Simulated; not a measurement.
# HfTe2 (P-3m1): electron–phonon coupling and resistivity

Question: is the lattice of HfTe2 (P-3m1) stable, and if so, what are its coupling constant and resistivity?

Program: an electronic-structure code. Level of theory: DFT PBEsol, scalar-relativistic, plane waves, PAW. Results are calculated unless marked as measured.

Report form: the programs' logs are mostly left out.

## (1) The starting structure

Symmetry: P-3m1, No. 164, trigonal system. Conventional cell: a = 3.992 Å, b = 3.992 Å, c = 7.032 Å, α = 90.00°, β = 90.00°, γ = 120.00°. Nearest to Hf lie 6 Te at 2.89 Å. Nearest to Te lie 3 Hf at 2.89 Å. Farther neighbours and most contacts between anions are not listed.

## (2) A first look on a coarse mesh

One cheap point first: pressure, gap and cost.

input.yaml

```yaml
crystal:
  lattice:
    - [3.9924001523, 0.0, 0.0]
    - [-1.9962000762, 3.457519954, 0.0]
    - [0.0, 0.0, 7.03236271]
  atoms:
    - { symbol: Hf, position: [0.0, 0.0, 0.0] }
    - { symbol: Te, position: [0.33333333, 0.66666667, 0.24730065] }
    - { symbol: Te, position: [0.66666667, 0.33333333, 0.75269935] }
kpoints:
  mp_grid: { grid: [6, 6, 4] }
hamiltonian:
  xc: pbesol
scf:
  occupations: { method: gaussian, width: 0.1 }
output:
  forces: true
  stress: true
  eigenvalues: true
```

Started as:

```console
> dft run input.yaml --threads 4 --pin off --max-ram 10240MiB --backend cpu --events-out ev --progress --plain --runs-dir out
```

Run time: 2.2 s. Hardware: 4 threads of Arm Neoverse V1, shared host; peak memory 0.43 GiB; 6 s of CPU time.

This step gave:

```
pressure          : -2.070 GPa
volume per atom   : 32.36 Å³
metallic on mesh  : yes
gap on the k-mesh : 0 eV
```

The start is at -2.1 GPa on this mesh and has no gap.

## (3) Relaxation

The structure is brought to rest under this functional.

input.yaml, as its differences from that of step 2:

```diff
@@ -10,3 +10,3 @@
 kpoints:
-  mp_grid: { grid: [6, 6, 4] }
+  mp_grid: { grid: [9, 9, 4] }
 hamiltonian:
@@ -19 +19,6 @@
   eigenvalues: true
+relax:
+  adjacent_minimum: "off"
+  f_tol: 0.005
+  max_steps: 80
+  cell: { stress_tol: 0.05 }
```

Elapsed: 20 s, on 4 threads; peak memory 0.5 GiB; 76 s of CPU time.

The steps of the relaxation:

| step | energy less that of the first step (eV) | largest force component (eV/Å) | pressure (GPa) | volume (Å³) |
| --- | --- | --- | --- | --- |
| 1 | 0.0000 | 0.0140 | -1.98 | 97.07 |
| 2 | -0.0504 | 0.1353 | 0.09 | 85.89 |
| 3 | -0.0656 | 0.1117 | 0.33 | 87.39 |
| 4 | -0.0735 | 0.0338 | -0.01 | 86.40 |
| 5 | -0.0739 | 0.0023 | 0.03 | 85.79 |
| 6 | -0.0737 | 0.0395 | -0.19 | 86.06 |
| 7 | -0.0740 | 0.0003 | 0.00 | 85.89 |
| 8* | -0.0721 | 0.0001 | -0.01 | 85.89 |

Relaxation steps marked * repeat the geometry before them on a plane-wave basis chosen anew for their cell, so energy and pressure can jump there. Relaxation step 6 was tried and not accepted.

The run keeps the 12 symmetry operations that it works with, so distortions that break them were not tested.

| conventional cell, symmetrised | before | after | change |
| --- | --- | --- | --- |
| a (Å) | 3.992 | 3.880 | -2.8 % |
| b (Å) | 3.992 | 3.880 | -2.8 % |
| c (Å) | 7.032 | 6.588 | -6.3 % |
| volume (Å³/atom) | 32.36 | 28.63 | -11.5 % |

The atoms that moved most (Å, as changes of fractional coordinates times the final cell):

| atom | dx | dy | dz | length |
| --- | --- | --- | --- | --- |
| Te3 | 0.000 | 0.000 | -0.150 | 0.150 |
| Te2 | 0.000 | 0.000 | 0.150 | 0.150 |

The relaxed structure:

```xyz
3
Lattice="3.8800 0.0000 0.0000 -1.9400 3.3602 0.0000 0.0000 0.0000 6.5884" Properties=species:S:1:pos:R:3 pbc="T T T"
Hf    0.0000    0.0000    0.0000
Te    0.0000    2.2401    1.7791
Te    1.9400    1.1201    4.8093
```

This step gave:

```
pressure        : -0.007573 GPa
volume per atom : 28.63 Å³
```

The largest force is now 1.1e-4 eV/Å and the largest stress component 0.0079 GPa.

## (4) Relaxation

The cell moved far, so the relaxation is started again from the new cell to confirm it.

input.yaml, the sections that differ from step 3:

```yaml
crystal:
  lattice:
    - [3.8799681911, 0.0, 0.0]
    - [-1.9399840956, 3.3601510194, 0.0]
    - [0.0, 0.0, 6.588394301]
  atoms:
    - { symbol: Hf, position: [0.0, 0.0, 0.0] }
    - { symbol: Te, position: [0.3333333333, 0.6666666667, 0.2700328841] }
    - { symbol: Te, position: [0.6666666667, 0.3333333333, 0.7299671159] }
kpoints:
  mp_grid: { grid: [9, 9, 6] }
# hamiltonian, scf, output, relax: as in step 3
```

Elapsed: 8.8 s, on 4 threads; peak memory 0.51 GiB; 33 s of CPU time.

The steps of the relaxation:

| step | energy less that of the first step (eV) | largest force component (eV/Å) | pressure (GPa) | volume (Å³) |
| --- | --- | --- | --- | --- |
| 1 | 0.0000 | 0.0022 | 0.04 | 85.89 |
| 2 | -0.0001 | 0.0033 | 0.00 | 86.12 |
| 3 | -0.0001 | 0.0033 | 0.00 | 86.12 |

The log counts 1 steps on a newly chosen plane-wave basis, not all of them marked here; energy and pressure can jump at such steps.

| conventional cell, symmetrised | before | after | change |
| --- | --- | --- | --- |
| a (Å) | 3.880 | 3.878 | -0.0 % |
| b (Å) | 3.880 | 3.878 | -0.0 % |
| c (Å) | 6.588 | 6.611 | +0.3 % |
| volume (Å³/atom) | 28.63 | 28.71 | +0.3 % |

Final coordinates:

```xyz
3
Lattice="3.8783 0.0000 0.0000 -1.9391 3.3587 0.0000 0.0000 0.0000 6.6114" Properties=species:S:1:pos:R:3 pbc="T T T"
Hf    0.0000    0.0000    0.0000
Te    0.0000    2.2391    1.7808
Te    1.9391    1.1196    4.8306
```

This step gave:

| Property | Result |
| --- | --- |
| pressure | -0.003308 GPa |
| volume per atom | 28.71 Å³ |

The largest force is now 0.0033 eV/Å and the largest stress component 0.0047 GPa.

## (5) Tight relaxation

Residual forces and stress shift phonon frequencies, so the cell is relaxed again, with tight thresholds and the mesh and smearing of this input.

input.yaml

```yaml
crystal:
  lattice:
    - [3.8782935445, 0.0, 0.0]
    - [-1.9391467723, 3.3587007329, 0.0]
    - [0.0, 0.0, 6.6113918131]
  atoms:
    - { symbol: Hf, position: [0.0, 0.0, 0.0] }
    - { symbol: Te, position: [0.3333333333, 0.6666666667, 0.2693589121] }
    - { symbol: Te, position: [0.6666666667, 0.3333333333, 0.7306410879] }
kpoints:
  mp_grid: { grid: [9, 9, 4] }
hamiltonian:
  xc: pbesol
scf:
  occupations: { method: methfessel_paxton, width: 0.2 }
output:
  forces: true
  stress: true
  eigenvalues: true
relax:
  adjacent_minimum: "off"
  f_tol: 0.001
  max_steps: 60
  cell: { stress_tol: 0.01 }
```

Run time: 13 s. Hardware: 4 threads; peak memory 0.48 GiB.

Relaxation path:

| step | energy less that of the first step (eV) | largest force component (eV/Å) | pressure (GPa) | volume (Å³) |
| --- | --- | --- | --- | --- |
| 1 | 0.0000 | 0.0017 | -0.04 | 86.12 |
| 2 | -0.0002 | 0.0139 | -0.02 | 85.78 |
| 3 | -0.0002 | 0.0148 | 0.04 | 85.89 |
| 4 | -0.0002 | 0.0016 | 0.00 | 85.83 |
| 5 | -0.0002 | 0.0002 | 0.00 | 85.86 |
| 6 | -0.0002 | 0.0002 | 0.00 | 85.86 |

The log counts 1 steps on a newly chosen plane-wave basis, not all of them marked here; energy and pressure can jump at such steps. Relaxation step 3 was tried and not accepted.

| conventional cell, symmetrised | before | after | change |
| --- | --- | --- | --- |
| a (Å) | 3.878 | 3.880 | +0.0 % |
| b (Å) | 3.878 | 3.880 | +0.0 % |
| c (Å) | 6.611 | 6.587 | -0.4 % |
| volume (Å³/atom) | 28.71 | 28.62 | -0.3 % |

The relaxed structure:

```cif
data_structure
_symmetry_space_group_name_H-M 'P 1'
_symmetry_Int_Tables_number 1
_cell_length_a 3.8798
_cell_length_b 3.8798
_cell_length_c 6.5866
_cell_angle_alpha 90.000
_cell_angle_beta 90.000
_cell_angle_gamma 120.000
_cell_volume 85.86
loop_
_atom_site_label
_atom_site_type_symbol
_atom_site_fract_x
_atom_site_fract_y
_atom_site_fract_z
_atom_site_occupancy
Hf1 Hf 0.00000 0.00000 0.00000 1
Te2 Te 0.33333 0.66667 0.27011 1
Te3 Te 0.66667 0.33333 0.72989 1
```

This step gave:

```
pressure        : 0.002322 GPa
volume per atom : 28.62 Å³
```

The largest force is now 2.1e-4 eV/Å and the largest stress component 0.0026 GPa, small enough for phonons.

## (6) Phonons: q 2×2×1, k 6×6×3

Couplings are defined for a stable lattice alone, so phonons come first.

input.yaml

```yaml
crystal:
  lattice:
    - [3.8797930963, 0.0, 0.0]
    - [-1.9398965482, 3.3599993828, 0.0]
    - [0.0, 0.0, 6.5866168097]
  atoms:
    - { symbol: Hf, position: [0.0, 0.0, 0.0] }
    - { symbol: Te, position: [0.3333333333, 0.6666666667, 0.2701097404] }
    - { symbol: Te, position: [0.6666666667, 0.3333333333, 0.7298902596] }
kpoints:
  mp_grid: { grid: [6, 6, 3] }
hamiltonian:
  xc: pbesol
scf:
  occupations: { method: methfessel_paxton, width: 0.2 }
output:
  eigenvalues: true
phonons:
  method: dfpt
  qmesh: [2, 2, 1]
  temperatures: { t_max: 1000, t_step: 50 }
  qpath:
    path:
      - [[0.0, 0.0, 0.0], [0.5, 0.0, 0.0], [0.33333333, 0.33333333, 0.0], [0.0, 0.0, 0.0], [0.0, 0.0, 0.5], [0.5, 0.0, 0.5], [0.33333333, 0.33333333, 0.5], [0.0, 0.0, 0.5]]
      - [[0.5, 0.0, 0.5], [0.5, 0.0, 0.0]]
      - [[0.33333333, 0.33333333, 0.5], [0.33333333, 0.33333333, 0.0]]
    npoints: 10
```

Run time: 33 s. Hardware: 4 threads; peak memory 0.69 GiB; 2.1 min of CPU time.

Numbers from this step:

- zero point energy: 0.05950 eV/cell
- share of imaginary modes in the plain interpolation between solved wavevectors: 0
- highest frequency, solved or plainly interpolated: 192.8 cm⁻¹
- Debye temperature (second moment): 209 K

Solved on the 2×2×1 mesh alone; all other wavevectors are interpolated, and an axis with one point has no dispersion of its own. Phonon branches along the path, in cm⁻¹:

| point | branch 1 | branch 2 | branch 3 | branch 4 | branch 5 | branch 6 | branch 7 | branch 8 | branch 9 |
| --- | --- | --- | --- | --- | --- | --- | --- | --- | --- |
| Γ | 0 | 0 | 0 | 103 | 103 | 111 | 111 | 149 | 182 |
| halfway | 46 | 54 | 80 | 95 | 102 | 111 | 120 | 155 | 167 |
| M | 63 | 68 | 81 | 82 | 107 | 128 | 138 | 146 | 170 |
| halfway | 67 | 68 | 81 | 94 | 111 | 129 | 136 | 145 | 164 |
| K | 67 | 76 | 76 | 114 | 116 | 116 | 144 | 150 | 150 |
| halfway | 49 | 64 | 82 | 97 | 101 | 116 | 122 | 157 | 163 |
| Γ | 0 | 0 | 0 | 103 | 103 | 111 | 111 | 149 | 182 |
| halfway | 30 | 30 | 42 | 88 | 88 | 119 | 119 | 134 | 188 |
| A | 51 | 51 | 67 | 71 | 71 | 117 | 123 | 123 | 193 |
| halfway | 59 | 64 | 75 | 86 | 107 | 111 | 117 | 146 | 175 |
| L | 63 | 77 | 80 | 82 | 107 | 120 | 131 | 154 | 170 |
| halfway | 66 | 68 | 78 | 103 | 111 | 122 | 135 | 148 | 164 |
| H | 64 | 74 | 74 | 118 | 118 | 118 | 142 | 149 | 149 |
| halfway | 59 | 67 | 76 | 95 | 105 | 115 | 119 | 149 | 170 |
| A | 51 | 51 | 67 | 71 | 71 | 117 | 123 | 123 | 193 |
| jump to L | 63 | 77 | 80 | 82 | 107 | 120 | 131 | 154 | 170 |
| halfway | 63 | 73 | 80 | 82 | 107 | 127 | 130 | 151 | 170 |
| M | 63 | 68 | 81 | 82 | 107 | 128 | 138 | 146 | 170 |
| jump to H | 64 | 74 | 74 | 118 | 118 | 118 | 142 | 149 | 149 |
| halfway | 65 | 74 | 74 | 116 | 117 | 117 | 143 | 149 | 149 |
| K | 67 | 76 | 76 | 114 | 116 | 116 | 144 | 150 | 150 |

Lowest modes at the softest wavevector of the mesh. The modes at q = (0.500, 0.000, 0.000) (shares of kinetic energy by element, %):

| mode | frequency (cm⁻¹) | Hf % | Te % |
| --- | --- | --- | --- |
| 1 | 62.8 | 95 | 5 |
| 2 | 68.0 | 60 | 40 |
| 3 | 80.7 | 5 | 95 |
| 4 | 82.5 | 46 | 54 |
| 5 | 107.1 | 0 | 100 |
| 6 | 127.9 | 0 | 100 |

Displacements in mode 1 (62.8 cm⁻¹), the largest set to 1, in the home cell:
```
Hf1 -0.58  1.00  0.00
Te2 -0.11  0.19  0.00
Te3  0.11 -0.19  0.00
```

Displacements in mode 2 (68.0 cm⁻¹), the largest set to 1, in the home cell:
```
Hf1 -0.16 -0.09  1.00
Te2  0.58  0.33  0.19
Te3 -0.58 -0.33 -0.19
```

Among the solved wavevectors the lowest mode, translations apart, is 62.8 cm⁻¹, so these are real on this k mesh.

## (7) Coupling and resistivity: q 2×2×1, k 6×6×3, scattering 8×8×8

The cheapest meshes give a first estimate and the cost of a run.

input.yaml, as its differences from that of step 6:

```diff
@@ -27 +27,6 @@
     npoints: 10
+  electrical_resistivity:
+    mesh: [8, 8, 8]
+    temperatures: [20.0, 50.0, 77.0, 100.0, 150.0, 200.0, 300.0, 400.0, 600.0, 800.0]
+  superconductivity: { mesh: [8, 8, 8], eliashberg_equations: false }
+  electron_occupations: "off"
```

It took 62 s on 4 threads; peak memory 0.92 GiB.

This step gave:

```yaml
resistivity_at_300_k: 94.81 μΩ cm, mean of the axes
coupling_constant_lambda: 0.3739
density_of_states_at_the_fermi_level: 0.5877 states/eV a spin and cell
log_mean_phonon_energy_omega_log: 11.11 meV
transport_coupling_constant_lambda_tr: 0.5511, 0.5511, 0.3456 (xx, yy, zz)
drude_plasma_energy: 2.234, 2.234, 2.032 eV (xx, yy, zz)
resistivity_times_mean_free_path: 47.78, 47.78, 55.46 × 10⁻¹⁶ Ω m² (xx, yy, zz)
second_moment_phonon_energy_omega: 12.22 meV
```

The Eliashberg function α²F has structure finer than the step of the table below, so its rows give means over 1 meV, whole bins alone (the curve runs from 0.093 to 23.8 meV). Peaks (meV: height): α²F 7.9: 0.568, 8.7: 0.200, 10.0: 0.404, 11.1: 0.377, 13.2: 0.521, 18.8: 0.187, 20.6: 0.216; α²F tr 7.9: 0.762, 8.7: 0.286, 10.0: 0.426, 11.1: 0.459, 13.4: 0.605, 18.8: 0.274, 20.6: 0.343.

Eliashberg function α²F against phonon energy; means over each step:

| phonon energy (meV) | α²F | α²F tr |
| --- | --- | --- |
| 1 | 1.9e-5 | 5.0e-6 |
| 2 | 2.8e-4 | 1.8e-4 |
| 3 | 0.00149 | 0.00108 |
| 4 | 0.00350 | 0.00292 |
| 5 | 0.00621 | 0.00563 |
| 6 | 0.0116 | 0.0121 |
| 7 | 0.0401 | 0.0483 |
| 8 | 0.259 | 0.346 |
| 9 | 0.0841 | 0.116 |
| 10 | 0.213 | 0.254 |
| 11 | 0.318 | 0.388 |
| 12 | 0.170 | 0.231 |
| 13 | 0.358 | 0.425 |
| 14 | 0.145 | 0.242 |
| 15 | 0.0864 | 0.110 |
| 16 | 0.0947 | 0.0816 |
| 17 | 0.0499 | 0.0400 |
| 18 | 0.0632 | 0.0977 |
| 19 | 0.0949 | 0.148 |
| 20 | 0.0663 | 0.0988 |
| 21 | 0.102 | 0.175 |
| 22 | 0.0134 | 0.0343 |
| 23 | 0.00893 | 0.0209 |

By its own test the run is not converged in the mesh. λ = 0.374 and 94.8 μΩ cm at 300 K. The run's own test puts 83 % between its two finest meshes on the component of the resistivity at 300 K that moves most, so it is not converged. By the run's own test λ moves by 497 % between its two finest scattering meshes.

## (8) Coupling and resistivity: q 3×3×1, k 6×6×3, scattering 12×12×8

The next rung changes the q mesh, which sets the reach of the force constants and couplings; the scattering mesh, which samples the Fermi surface.

input.yaml, as its differences from that of step 7:

```diff
@@ -19,3 +19,3 @@
   method: dfpt
-  qmesh: [2, 2, 1]
+  qmesh: [3, 3, 1]
   temperatures: { t_max: 1000, t_step: 50 }
@@ -28,5 +28,4 @@
   electrical_resistivity:
-    mesh: [8, 8, 8]
+    mesh: [12, 12, 8]
     temperatures: [20.0, 50.0, 77.0, 100.0, 150.0, 200.0, 300.0, 400.0, 600.0, 800.0]
-  superconductivity: { mesh: [8, 8, 8], eliashberg_equations: false }
-  electron_occupations: "off"
+  superconductivity: { mesh: [12, 12, 8] }
```

Run time: 2.1 min. Hardware: 4 threads; peak memory 0.95 GiB; 7.8 min of CPU time.

This step gave:

```yaml
zero_point_energy: 0.06059 eV/cell
debye_temperature_second_moment: 214 K
resistivity_at_300_k: 67.4 μΩ cm, mean of the axes
coupling_constant_lambda: 0.3128
density_of_states_at_the_fermi_level: 0.5356 states/eV a spin and cell
log_mean_phonon_energy_omega_log: 11.95 meV
transport_coupling_constant_lambda_tr: 0.4319, 0.4319, 0.3072 (xx, yy, zz)
drude_plasma_energy: 2.786, 2.786, 1.902 eV (xx, yy, zz)
resistivity_times_mean_free_path: 37.29, 37.29, 66.27 × 10⁻¹⁶ Ω m² (xx, yy, zz)
second_moment_phonon_energy_omega: 13.37 meV
```

The Eliashberg function α²F has structure finer than the step of the table below, so its rows give means over 0.5 meV, whole bins alone (the curve runs from 0.093 to 23.8 meV). Peaks (meV: height): α²F 12.60: 0.403, 13.91: 1.12, 21.01: 0.234; α²F tr 12.60: 0.464, 13.91: 1.34, 19.33: 0.235, 21.01: 0.368.

Table of Eliashberg function α²F by phonon energy; means over each step:

| phonon energy (meV) | α²F | α²F tr |
| --- | --- | --- |
| 0.5 | 9.6e-6 | 0 |
| 1.0 | 1.2e-4 | 7.1e-5 |
| 1.5 | 6.6e-4 | 4.4e-4 |
| 2.0 | 0.00197 | 0.00149 |
| 2.5 | 0.00360 | 0.00316 |
| 3.0 | 0.00602 | 0.00571 |
| 3.5 | 0.00801 | 0.00878 |
| 4.0 | 0.00974 | 0.0118 |
| 4.5 | 0.0116 | 0.0148 |
| 5.0 | 0.0135 | 0.0179 |
| 5.5 | 0.0168 | 0.0223 |
| 6.0 | 0.0234 | 0.0299 |
| 6.5 | 0.0259 | 0.0328 |
| 7.0 | 0.0258 | 0.0330 |
| 7.5 | 0.0350 | 0.0437 |
| 8.0 | 0.0594 | 0.0720 |
| 8.5 | 0.0951 | 0.112 |
| 9.0 | 0.0804 | 0.108 |
| 9.5 | 0.0501 | 0.0694 |
| 10.0 | 0.0693 | 0.103 |
| 10.5 | 0.0289 | 0.0410 |
| 11.0 | 0.0395 | 0.0441 |
| 11.5 | 0.103 | 0.126 |
| 12.0 | 0.193 | 0.235 |
| 12.5 | 0.350 | 0.409 |
| 13.0 | 0.206 | 0.262 |
| 13.5 | 0.303 | 0.330 |
| 14.0 | 0.777 | 0.935 |
| 14.5 | 0.264 | 0.321 |
| 15.0 | 0.162 | 0.232 |
| 15.5 | 0.0689 | 0.0878 |
| 16.0 | 0.105 | 0.114 |
| 16.5 | 0.102 | 0.110 |
| 17.0 | 0.0638 | 0.0713 |
| 17.5 | 0.0520 | 0.0722 |
| 18.0 | 0.0476 | 0.0846 |
| 18.5 | 0.0807 | 0.117 |
| 19.0 | 0.108 | 0.142 |
| 19.5 | 0.0741 | 0.104 |
| 20.0 | 0.0151 | 0.0164 |
| 20.5 | 0.0975 | 0.127 |
| 21.0 | 0.170 | 0.270 |
| 21.5 | 0.0253 | 0.0500 |
| 22.0 | 0.00977 | 0.0228 |
| 22.5 | 0.00925 | 0.0240 |
| 23.0 | 0.00791 | 0.0211 |
| 23.5 | 0.00506 | 0.00771 |

By its own test the run is not converged in the mesh. λ = 0.313 and 67.4 μΩ cm at 300 K, against 0.374 and 94.8 in the run with q 2×2×1, k 6×6×3, scattering 8×8×8 (-16.3 % and -28.9 %). The run's own test puts 82 % between its two finest meshes on the component of the resistivity at 300 K that moves most, more than that change. By the run's own test λ moves by 19 % between its two finest scattering meshes.

## (9) Coupling and resistivity, another input

The zone centre alone is the cheapest phonon mesh there is.

input.yaml, the sections that differ from step 8:

```yaml
kpoints:
  mp_grid: { grid: [6, 6, 6] }
scf:
  occupations: { method: methfessel_paxton, width: 0.2 }
  max_iter: 50
phonons:
  method: dfpt
  qmesh: [1, 1, 1]
  temperatures: { t_max: 1000, t_step: 50 }
  qpath:
    path:
      - [[0.0, 0.0, 0.0], [0.5, 0.0, 0.0], [0.33333333, 0.33333333, 0.0], [0.0, 0.0, 0.0], [0.0, 0.0, 0.5], [0.5, 0.0, 0.5], [0.33333333, 0.33333333, 0.5], [0.0, 0.0, 0.5]]
      - [[0.5, 0.0, 0.5], [0.5, 0.0, 0.0]]
      - [[0.33333333, 0.33333333, 0.5], [0.33333333, 0.33333333, 0.0]]
    npoints: 10
  electrical_resistivity:
    mesh: [8, 8, 8]
    temperatures: [20.0, 50.0, 77.0, 100.0, 150.0, 200.0, 300.0, 400.0, 600.0, 800.0]
  electron_occupations: "off"
# crystal, hamiltonian, output: as in step 8
```

Run time: 59 s. Hardware: 4 threads; peak memory 0.99 GiB; 3.6 min of CPU time.

The run finished. A setting was moved off its sound value on purpose, so it serves as a test and not as the result.

The fault put into the input: one q point (q = [1, 1, 1], k = [6, 6, 6] and f = [8, 8, 8]).

The input has one q point; the first mend is to solve a q mesh of several points.

[end of part 1 of 2]

[Logs are printed without paths, hosts, clocks, repeated set-up lines and the standing remarks that a program may print on its own settings, such as how far it seeks lower states.]

[Hosts, paths, dates, database ids (printed as entryN), source tags and the programs' standing remarks are cut or masked in the printed files.]
